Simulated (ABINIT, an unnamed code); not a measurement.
# WO3 (Pm-3m): one start, several treatments of the self-energy

Wanted: the gap of WO3 (Pm-3m) under several approximations, with cost.

Method: LDA and many-body steps on it, plane waves, in ABINIT 10.8.3.

### Step 1. The starting structure

Symmetry: Pm-3m, No. 221, cubic system. Conventional cell: a = 3.806 Å, b = 3.806 Å, c = 3.806 Å, α = 90.00°, β = 90.00°, γ = 90.00°. Nearest to W lie 6 O at 1.90 Å. Nearest to O lie 2 W at 1.90 Å. Farther neighbours and most contacts between anions are not listed.

The cell and positions are those that the Materials Project relaxed with its own functionals (PBE, PBE+U or r2SCAN), kept fixed. Spin-orbit coupling is left out unless a step names it.

### Step 2. Empty states on the mesh, 4×4×4 mesh, 113 bands

This step: ABINIT 10.8.3; DFT, LDA, plane waves, norm-conserving pseudopotentials.

The sums over transitions need many empty states on a uniform mesh; this step solves for them.

Input file run.abi:

```
acell 3*1.0 Angstrom
rprim 
  3.806204750000 0.000000000000 0.000000000000
  0.000000000000 3.806204750000 0.000000000000
  0.000000000000 0.000000000000 3.806204750000
ntypat 2
znucl 74 8
natom 4
typat 1 2 2 2
xred 
  0.000000000000 0.000000000000 0.000000000000
  0.000000000000 0.000000000000 0.500000000000
  0.000000000000 0.500000000000 0.000000000000
  0.500000000000 0.000000000000 0.000000000000
pp_dirpath "pseudos"
pseudos "W.upf, O.upf"
ecut 36
ngkpt 4 4 4
nshiftk 1
shiftk 0 0 0
kptopt 1
chksymbreak 0
irdden 1
istwfk *1
nband 113
prtvol 0
optdriver 6
gwr_task "HDIAGO"
paral_kgb 0
occopt 1
indata_prefix "in"
outdata_prefix "out"
tmpdata_prefix "tmp"
```

The run is started by

```bash
$ OMP_NUM_THREADS=1 mpirun -n 4 abinit run.abi > log
```

Log:

```text
.Version 10.8.3 of ABINIT. v10.8.2 released Aug 2026.

 Symmetries : space group Pm -3 m (#221); Bravais cP (primitive cubic)
[... echo of the input left out ...]
== DATASET  1 ==================================================================
-   mpi_nproc: 4, omp_nthreads: 1 (-1 if OMP is not activated)

--- !DatasetInfo
iteration_state: {dtset: 1, }
dimensions: {natom: 4, nkpt: 10, mband: 113, nsppol: 1, nspinor: 1, nspden: 1, mpw: 3887, }
cutoff_energies: {ecut:  36.0, pawecutdg:  -1.0, }
[...]
Indirect band gap semiconductor
 Fundamental gap:     0.538 (eV)
   VBM:     3.469 (eV) at k: [ 5.0000E-01,  5.0000E-01,  5.0000E-01]
   CBM:     4.007 (eV) at k: [ 0.0000E+00,  0.0000E+00,  0.0000E+00]
 Direct gap:         1.602 (eV) at k: [ 0.0000E+00,  0.0000E+00,  0.0000E+00]

== END DATASET(S) ==============================================================
================================================================================

 -outvars: echo values of variables after computation  --------
           etotal      0.0000000000E+00
            nband         113
             nkpt          10
          spgroup         221
 [... the other variables as echoed above ...]

 Calculation completed.
```

It took 2.1 min on 4 MPI ranks of Arm Neoverse V1, shared host; peak memory 3.4 GiB.

Numbers from this step:

| Quantity | Value |
| --- | --- |
| gap | 0.5376 eV |
| k of the valence top | 0.5, 0.5, 0.5 |
| k of the conduction bottom | 0, 0, 0 |
| least direct gap | 1.602 eV |
| k points computed | 10 |
| lowest point of the top converged band, above the valence top | 71.9921 eV |

On this mesh the gap is 0.538 eV.

The density comes from a self-consistent run that is not shown.

### Step 3. Screening, 4×4×4 mesh, 52 bands, screening to 114.3 eV

The RPA dielectric matrix is built and inverted for each q.

This step: RPA screening on LDA, plane waves, norm-conserving pseudopotentials.

run.abi: that of step 2 with these lines changed.

```diff
@@ -22,10 +22,11 @@
 chksymbreak 0
-irdden 1
 istwfk *1
-nband 113
-prtvol 0
-optdriver 6
-gwr_task "HDIAGO"
-paral_kgb 0
 occopt 1
+irdwfk 1
+optdriver 3
+nband 52
+ecuteps 4.2
+inclvkb 2
+awtr 1
+symchi 1
 indata_prefix "in"
```

Log:

```text
.Version 10.8.3 of ABINIT. v10.8.2 released Aug 2026.

 Symmetries : space group Pm -3 m (#221); Bravais cP (primitive cubic)
[... echo of the input left out ...]
== DATASET  1 ==================================================================
-   mpi_nproc: 4, omp_nthreads: 1 (-1 if OMP is not activated)

--- !DatasetInfo
iteration_state: {dtset: 1, }
dimensions: {natom: 4, nkpt: 10, mband: 52, nsppol: 1, nspinor: 1, nspden: 1, mpw: 3887, }
cutoff_energies: {ecut:  36.0, pawecutdg:  -1.0, }
electrons: {nelect:   3.20000000E+01, charge:   0.00000000E+00, occopt:   1.00000000E+00, tsmear:   1.00000000E-02, }

 SCREENING: Calculation of the susceptibility and dielectric matrices

 Based on a program developped by R.W. Godby, V. Olevano, G. Onida, and L. Reining.
 Incorporated in ABINIT by V. Olevano, G.-M. Rignanese, and M. Torrent.
.Using double precision arithmetic ; gwpc =  8

[... cell and pseudopotentials left out ...]
--------------------------------------------------------------------------------

 ==== K-mesh for the wavefunctions ====
 Number of points in the irreducible wedge :    10
[... list of points left out ...]
 Together with 48 symmetry operations and time-reversal symmetry
 yields    64 points in the full Brillouin Zone.

 ==== Q-mesh for the screening function ====
 Number of points in the irreducible wedge :    10
[... list of points left out ...]
 Together with 48 symmetry operations and time-reversal symmetry
 yields    64 points in the full Brillouin Zone.

 setmesh: FFT mesh size selected  =    27x   27x   27
          total number of points  =        19683

 vcoul_init : cutoff-mode = AUXILIARY_FUNCTION
 q-points for optical limit:   1
     1)      0.000010    0.000020    0.000030

- screening: taking advantage of time-reversal symmetry
- Maximum band index for partially occupied states nbvw = 16
- Remaining bands to be divided among processors   nbcw = 36
- Number of bands treated by each node ~9

 Number of electrons calculated from density =   32.0000; Expected =   32.0000
 average of density, n =  0.085996
 r_s =    1.4054
 omega_plasma =   28.2875 [eV]

 calculating chi0 at frequencies [eV] :
  1    0.000000E+00    0.000000E+00
  2    0.000000E+00    2.828747E+01

--------------------------------------------------------------------------------
  q-point number  1        q = ( 0.000000, 0.000000, 0.000000) [r.l.u.]
--------------------------------------------------------------------------------
[... chi0 elements left out ...]
 For q-point:  0.000010 0.000020 0.000030
  dielectric constant =  16.5078
  dielectric constant without local fields =  17.2351

  Average fulfillment of the sum rule on Im[epsilon] for q-point    1 :     43.22  [%]
[... wings left out ...]
  q-point number  2        q = ( 0.250000, 0.000000, 0.000000) [r.l.u.]
--------------------------------------------------------------------------------
[... chi0 elements left out ...]
  Average fulfillment of the sum rule on Im[epsilon] for q-point    2 :     66.05  [%]

 [... 8 further q-points ...]
```

Run time: 19 s. Hardware: 4 MPI ranks; peak memory 0.86 GiB; 77 s of CPU time.

This step gave:

- ε∞ with local fields, on this mesh, along the program's q direction: 16.51
- the same without local fields: 17.24
- plasma frequency: 28.29 eV
- plane waves in the screening matrix: 171

Local fields lower ε∞ by 4 %. On a Γ-centred mesh this coarse the value itself is usually too large, while a short band sum pulls it down.

### Step 4. G0W0, Godby-Needs plasmon pole

The self-energy is evaluated for the states that the input lists, and the levels follow from it, in one-shot runs by the linearised quasiparticle equation.

This step: G0W0 on LDA, plane waves, norm-conserving pseudopotentials.

run.abi: that of step 3 with these lines changed.

```diff
@@ -25,8 +25,17 @@
 irdwfk 1
-optdriver 3
+optdriver 4
 nband 52
+gwcalctyp 0
+ecutsigx 36
+symsigma 1
+nkptgw 2
+kptgw 
+  0.5000000000 0.5000000000 0.5000000000
+  0.0000000000 0.0000000000 0.0000000000
+bdgw 
+  14 19
+  14 19
 ecuteps 4.2
-inclvkb 2
-awtr 1
-symchi 1
+irdscr 1
+ppmodel 1
 indata_prefix "in"
```

Log:

```text
.Version 10.8.3 of ABINIT. v10.8.2 released Aug 2026.

 Symmetries : space group Pm -3 m (#221); Bravais cP (primitive cubic)
[... echo of the input left out ...]
== DATASET  1 ==================================================================
-   mpi_nproc: 4, omp_nthreads: 1 (-1 if OMP is not activated)

--- !DatasetInfo
iteration_state: {dtset: 1, }
dimensions: {natom: 4, nkpt: 10, mband: 52, nsppol: 1, nspinor: 1, nspden: 1, mpw: 3887, }
cutoff_energies: {ecut:  36.0, pawecutdg:  -1.0, }
electrons: {nelect:   3.20000000E+01, charge:   0.00000000E+00, occopt:   1.00000000E+00, tsmear:   1.00000000E-02, }

 SIGMA: Calculation of the GW corrections

 Based on a program developped by R.W. Godby, V. Olevano, G. Onida, and L. Reining.
 Incorporated in ABINIT by V. Olevano, G.-M. Rignanese, and M. Torrent.
.Using double precision arithmetic ; gwpc =  8

[... cell and pseudopotentials left out ...]
--------------------------------------------------------------------------------

 ==== K-mesh for the wavefunctions ====
 Number of points in the irreducible wedge :    10
[... list of points left out ...]
 Together with 48 symmetry operations and time-reversal symmetry
 yields    64 points in the full Brillouin Zone.

 ==== Q-mesh for screening function ====
 Number of points in the irreducible wedge :    10
[... list of points left out ...]
 Together with 48 symmetry operations and time-reversal symmetry
 yields    64 points in the full Brillouin Zone.

 vcoul_init : cutoff-mode = AUXILIARY_FUNCTION
 q-points for optical limit:   1
     1)      0.000010    0.000020    0.000030
 setmesh: FFT mesh size selected  =    40x   40x   40
          total number of points  =        64000

 Number of electrons calculated from density =   32.0000; Expected =   32.0000
 average of density, n =  0.085996
 r_s =    1.4054
 omega_plasma =   28.2875 [eV]

 === KS Band Gaps ===
  >>>> For spin  1
   Minimum direct gap =   1.6020 [eV], located at k-point      :   0.0000  0.0000  0.0000
   Fundamental gap    =   0.5376 [eV], Top of valence bands at :   0.5000  0.5000  0.5000
                                       Bottom of conduction at :   0.0000  0.0000  0.0000
 SIGMA fundamental parameters:
 PLASMON POLE MODEL  1
 number of plane-waves for SigmaX                 3887
 number of plane-waves for SigmaC and W            171
 number of plane-waves for wavefunctions          3887
 number of bands                                    52
 number of independent spin polarizations            1
 number of spinorial components                      1
 number of k-points in IBZ                          10
 number of q-points in IBZ                          10
 number of symmetry operations                      48
 number of k-points in BZ                           64
 number of q-points in BZ                           64
 number of frequencies for dSigma/dE                 9
 frequency step for dSigma/dE [eV]                0.25
 number of omega for Sigma on real axis              0
 max omega for Sigma on real axis  [eV]           0.00
 zcut for avoiding poles [eV]                     0.10

 EPSILON^-1 parameters (SCR file):
 dimension of the eps^-1 matrix on file            171
 dimension of the eps^-1 matrix used               171
 number of plane-waves for wavefunctions          3887
 number of bands                                    52
 number of q-points in IBZ                          10
 number of frequencies                               2
 number of real frequencies                          1
 number of imag frequencies                          1

 matrix elements of self-energy operator (all in [eV])

 Perturbative Calculation

--- !SelfEnergy_ee
iteration_state: {dtset: 1, }
kpoint     : [   0.500,    0.500,    0.500, ]
spin       : 1
KS_gap     :    5.462
QP_gap     :    6.828
Delta_QP_KS:    1.366
data: !SigmaeeData |
     Band     E0 <VxcDFT>   SigX SigC(E0)      Z dSigC/dE  Sig(E)    E-E0       E
       14   3.469 -20.303 -25.341   5.563   0.744  -0.344 -19.912   0.391   3.860
       15   3.469 -20.303 -25.341   5.563   0.744  -0.344 -19.912   0.391   3.860
       16   3.469 -20.303 -25.341   5.563   0.744  -0.344 -19.912   0.391   3.860
       17   8.931 -19.316 -12.406  -4.616   0.766  -0.306 -17.559   1.757  10.688
       18   8.931 -19.316 -12.406  -4.616   0.766  -0.306 -17.559   1.757  10.688
       19   8.931 -19.316 -12.406  -4.616   0.766  -0.306 -17.559   1.757  10.688

--- !SelfEnergy_ee
iteration_state: {dtset: 1, }
kpoint     : [   0.000,    0.000,    0.000, ]
spin       : 1
KS_gap     :    1.602
QP_gap     :    2.764
Delta_QP_KS:    1.162
data: !SigmaeeData |
     Band     E0 <VxcDFT>   SigX SigC(E0)      Z dSigC/dE  Sig(E)    E-E0       E
[...]
17   4.007 -16.564 -11.423  -3.322   0.805  -0.242 -15.100   1.464   5.471
       18   4.007 -16.564 -11.423  -3.322   0.805  -0.242 -15.100   1.464   5.471
       19   4.007 -16.564 -11.423  -3.322   0.805  -0.242 -15.100   1.464   5.471

== END DATASET(S) ==============================================================
================================================================================

 -outvars: echo values of variables after computation  --------
           etotal      0.0000000000E+00
            nband          52
             nkpt          10
          spgroup         221
 [... the other variables as echoed above ...]

 Calculation completed.
```

Wall time 5.5 s (4 MPI ranks); peak memory 0.6 GiB.

This step gave:

```
G0W0 gap on the points computed              : 1.611 eV
starting gap on the mesh                     : 0.5376 eV
k of the valence top                         : 0.5, 0.5, 0.5
k of the conduction bottom                   : 0, 0, 0
Z at the valence top                         : 0.744
Z at the conduction bottom                   : 0.805
least direct G0W0 gap on the computed points : 2.765 eV
```

The gap on the mesh goes from 0.54 eV to 1.61 eV, a correction of +1.07 eV.

### Step 5. G0W0, Engel-Farid plasmon pole

run.abi: that of step 4 with these lines changed.

```diff
@@ -39,3 +39,3 @@
 irdscr 1
-ppmodel 1
+ppmodel 4
 indata_prefix "in"
```

Log:

```text
.Version 10.8.3 of ABINIT. v10.8.2 released Aug 2026.

 Symmetries : space group Pm -3 m (#221); Bravais cP (primitive cubic)
[... echo of the input left out ...]
== DATASET  1 ==================================================================
-   mpi_nproc: 4, omp_nthreads: 1 (-1 if OMP is not activated)

--- !DatasetInfo
iteration_state: {dtset: 1, }
dimensions: {natom: 4, nkpt: 10, mband: 52, nsppol: 1, nspinor: 1, nspden: 1, mpw: 3887, }
cutoff_energies: {ecut:  36.0, pawecutdg:  -1.0, }
electrons: {nelect:   3.20000000E+01, charge:   0.00000000E+00, occopt:   1.00000000E+00, tsmear:   1.00000000E-02, }

 SIGMA: Calculation of the GW corrections

 Based on a program developped by R.W. Godby, V. Olevano, G. Onida, and L. Reining.
 Incorporated in ABINIT by V. Olevano, G.-M. Rignanese, and M. Torrent.
.Using double precision arithmetic ; gwpc =  8

[... cell and pseudopotentials left out ...]
--------------------------------------------------------------------------------

 ==== K-mesh for the wavefunctions ====
 Number of points in the irreducible wedge :    10
[... list of points left out ...]
 Together with 48 symmetry operations and time-reversal symmetry
 yields    64 points in the full Brillouin Zone.

 ==== Q-mesh for screening function ====
 Number of points in the irreducible wedge :    10
[... list of points left out ...]
 Together with 48 symmetry operations and time-reversal symmetry
 yields    64 points in the full Brillouin Zone.

 vcoul_init : cutoff-mode = AUXILIARY_FUNCTION
 q-points for optical limit:   1
     1)      0.000010    0.000020    0.000030
 setmesh: FFT mesh size selected  =    40x   40x   40
          total number of points  =        64000

 Number of electrons calculated from density =   32.0000; Expected =   32.0000
[...]
number of omega for Sigma on real axis              0
 max omega for Sigma on real axis  [eV]           0.00
 zcut for avoiding poles [eV]                     0.10

 EPSILON^-1 parameters (SCR file):
 dimension of the eps^-1 matrix on file            171
 dimension of the eps^-1 matrix used               171
 number of plane-waves for wavefunctions          3887
 number of bands                                    52
 number of q-points in IBZ                          10
 number of frequencies                               2
 number of real frequencies                          1
 number of imag frequencies                          1

 matrix elements of self-energy operator (all in [eV])

 Perturbative Calculation

--- !SelfEnergy_ee
iteration_state: {dtset: 1, }
kpoint     : [   0.500,    0.500,    0.500, ]
spin       : 1
KS_gap     :    5.462
QP_gap     :    6.943
Delta_QP_KS:    1.482
data: !SigmaeeData |
     Band     E0 <VxcDFT>   SigX SigC(E0)      Z dSigC/dE  Sig(E)    E-E0       E
       14   3.469 -20.303 -25.341   5.589   0.767  -0.303 -19.880   0.423   3.892
       15   3.469 -20.303 -25.341   5.589   0.767  -0.303 -19.880   0.423   3.892
       16   3.469 -20.303 -25.341   5.589   0.767  -0.303 -19.880   0.423   3.892
[...]
--- !SelfEnergy_ee
iteration_state: {dtset: 1, }
kpoint     : [   0.000,    0.000,    0.000, ]
spin       : 1
KS_gap     :    1.602
QP_gap     :    2.757
Delta_QP_KS:    1.155
data: !SigmaeeData |
     Band     E0 <VxcDFT>   SigX SigC(E0)      Z dSigC/dE  Sig(E)    E-E0       E
[...]
18   4.007 -16.564 -11.423  -3.352   0.823  -0.215 -15.093   1.471   5.478
       19   4.007 -16.564 -11.423  -3.352   0.823  -0.215 -15.093   1.471   5.478

== END DATASET(S) ==============================================================
================================================================================

 -outvars: echo values of variables after computation  --------
           etotal      0.0000000000E+00
            nband          52
             nkpt          10
          spgroup         221
 [... the other variables as echoed above ...]

 Calculation completed.
```

Wall time 4.1 s (4 MPI ranks); peak memory 0.77 GiB.

This step gave:

- G0W0 gap on the points computed: 1.586 eV
- starting gap on the mesh: 0.5376 eV
- k of the valence top: 0.5, 0.5, 0.5
- k of the conduction bottom: 0, 0, 0
- Z at the valence top: 0.767
- Z at the conduction bottom: 0.823
- least direct G0W0 gap on the computed points: 2.757 eV

Against G0W0 in ABINIT (4×4×4 mesh, 52 bands, screening to 114.3 eV, Godby-Needs plasmon pole), the gap moves by −0.025 eV.

(Continued in part 2 of 2.)

[Paths, hosts, dates, memory and timing lines, banners, echoed tables and standing remarks are left out of the program output.]

[Logs are printed without paths, hosts, clocks, repeated set-up lines and the standing remarks that a program may print on its own settings, such as how far it seeks lower states.]

[Runs of the session that timed out or met a known fault of the program may be left out.]

[Hosts, paths, dates, database ids (printed as entryN), source tags and the programs' standing remarks are cut or masked in the printed files.]

[G0W0 gaps are taken among the corrected bands and points alone; a level outside them can change the order at an edge.]

[Where the unnamed code stands beside ABINIT at settings called matched, ABINIT's density can come from a denser mesh and the files from another edition; pairs whose starting gaps differed by over 0.03 eV were left out, so agreement reads better than it is.]
